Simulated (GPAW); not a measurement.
The Ti L₃ edge of atom 2 in TiAg (P4/mmm), with 8 Ag at 2.89 Å and 4 Ti at 2.90 Å (cuboctahedral, site symmetry 4/mmm), was computed in 2 ways: excited-electron core hole (neutral cell) and no core hole. Program and functional: GPAW, PBE, Gaussian full width 0.9 eV up to 4 eV, rising linearly to 3.5 eV at 25 eV; cells of 2 and 16 atoms (the run without a hole in the smaller).

Each run is counted from its own lowest empty level or Fermi level and scaled to a mean of 1 over its first 20 eV.

| E (eV) | run 1 | run 2 |
| --- | --- | --- |
| -2.0 | 0.00 | 0.00 |
| -1.5 | 0.00 | 0.00 |
| -1.0 | 0.02 | 0.03 |
| -0.5 | 0.30 | 0.60 |
| 0.0 | 1.46 | 2.75 |
| 0.5 | 2.56 | 4.36 |
| 1.0 | 2.82 | 5.57 |
| 1.5 | 4.77 | 6.66 |
| 2.0 | 5.98 | 3.80 |
| 2.5 | 3.47 | 1.47 |
| 3.0 | 1.54 | 0.84 |
| 3.5 | 1.12 | 0.90 |
| 4.0 | 1.18 | 0.90 |
| 4.5 | 0.89 | 0.64 |
| 5.0 | 0.59 | 0.51 |
| 5.5 | 0.60 | 0.51 |
| 6.0 | 0.66 | 0.56 |
| 6.5 | 0.61 | 0.51 |
| 7.0 | 0.55 | 0.43 |
| 7.5 | 0.52 | 0.42 |
| 8.0 | 0.49 | 0.46 |
| 8.5 | 0.50 | 0.48 |
| 9.0 | 0.56 | 0.52 |
| 9.5 | 0.60 | 0.55 |
| 10.0 | 0.59 | 0.54 |
| 10.5 | 0.56 | 0.52 |
| 11.0 | 0.55 | 0.51 |
| 11.5 | 0.57 | 0.50 |
| 12.0 | 0.55 | 0.50 |
| 12.5 | 0.52 | 0.48 |
| 13.0 | 0.49 | 0.45 |
| 13.5 | 0.47 | 0.43 |
| 14.0 | 0.44 | 0.41 |
| 14.5 | 0.41 | 0.38 |
| 15.0 | 0.38 | 0.36 |
| 15.5 | 0.37 | 0.34 |
| 16.0 | 0.38 | 0.35 |
| 16.5 | 0.40 | 0.38 |
| 17.0 | 0.43 | 0.41 |
| 17.5 | 0.43 | 0.41 |
| 18.0 | 0.42 | 0.39 |
| 18.5 | 0.38 | 0.36 |
| 19.0 | 0.34 | 0.31 |
| 19.5 | 0.30 | 0.28 |
| 20.0 | 0.27 | 0.26 |
| 20.5 | 0.26 | 0.26 |
| 21.0 | 0.28 | 0.28 |
| 21.5 | 0.31 | 0.32 |
| 22.0 | 0.36 | 0.36 |
| 22.5 | 0.41 | 0.40 |
| 23.0 | 0.44 | 0.43 |
| 23.5 | 0.45 | 0.44 |
| 24.0 | 0.45 | 0.44 |
| 24.5 | 0.45 | 0.43 |
| 25.0 | 0.43 | 0.42 |
| 25.5 | 0.41 | 0.40 |
| 26.0 | 0.39 | 0.37 |
| 26.5 | 0.37 | 0.35 |
| 27.0 | 0.34 | 0.32 |
| 27.5 | 0.32 | 0.30 |
| 28.0 | 0.30 | 0.29 |
| 28.5 | 0.29 | 0.28 |
| 29.0 | 0.28 | 0.28 |
| 29.5 | 0.29 | 0.29 |
| 30.0 | 0.30 | 0.30 |
| 30.5 | 0.31 | 0.31 |
| 31.0 | 0.32 | 0.32 |
| 31.5 | 0.33 | 0.33 |
| 32.0 | 0.34 | 0.33 |

Question: Which run is which?

Run 1: no core hole (area from −2 to 6 eV 13.8, main maxima 1.9 eV (6.10) and 23.8 eV (0.46)). Run 2: excited-electron core hole (neutral cell) (area from −2 to 6 eV 14.9, main maxima 1.4 eV (6.76) and 23.7 eV (0.44)). With each curve scaled to its own mean, the area from −2 to 6 eV with the hole is 14.9 against 13.8, and the centre of weight from −1 to 20 eV moves by -0.7 eV (first and strongest maxima below 20 eV: 1.9 eV (6.10) without the hole, 1.4 eV (6.76) with it); the shape changes all the same, by 50 % r.m.s.

Run times and hardware (GPAW, PBE, TiAg, cutoff 430 eV), all on 4 MPI ranks of Intel Xeon 6975P-C (Granite Rapids), shared host:

| run | atoms | k-mesh | spectrum's k-mesh | empty bands | core hole | wall time |
| --- | --- | --- | --- | --- | --- | --- |
| SCF | 2 | 9×9×6 | – | – | – | 5.9 s |
| core-level spectrum | 2 | 12×12×8 | 9×9×7 | 29 | – | 17 s |
| core-level spectrum | 16 | 4×4×4 | 5×5×5 | 206 | XCH | 9.8 min |

[Hosts, paths, dates, database ids (printed as entryN), source tags and the programs' standing remarks are cut or masked in the printed files.]

[Lists of maxima count a maximum above −3 eV only where it reaches 4 % of the highest in the window and stands out from its surroundings by 2 % of it (1.5 % where it reaches 55 %); shoulders and weaker maxima are passed over, and of the rest the first, up to two pre-edge ones and the few strongest are named.]
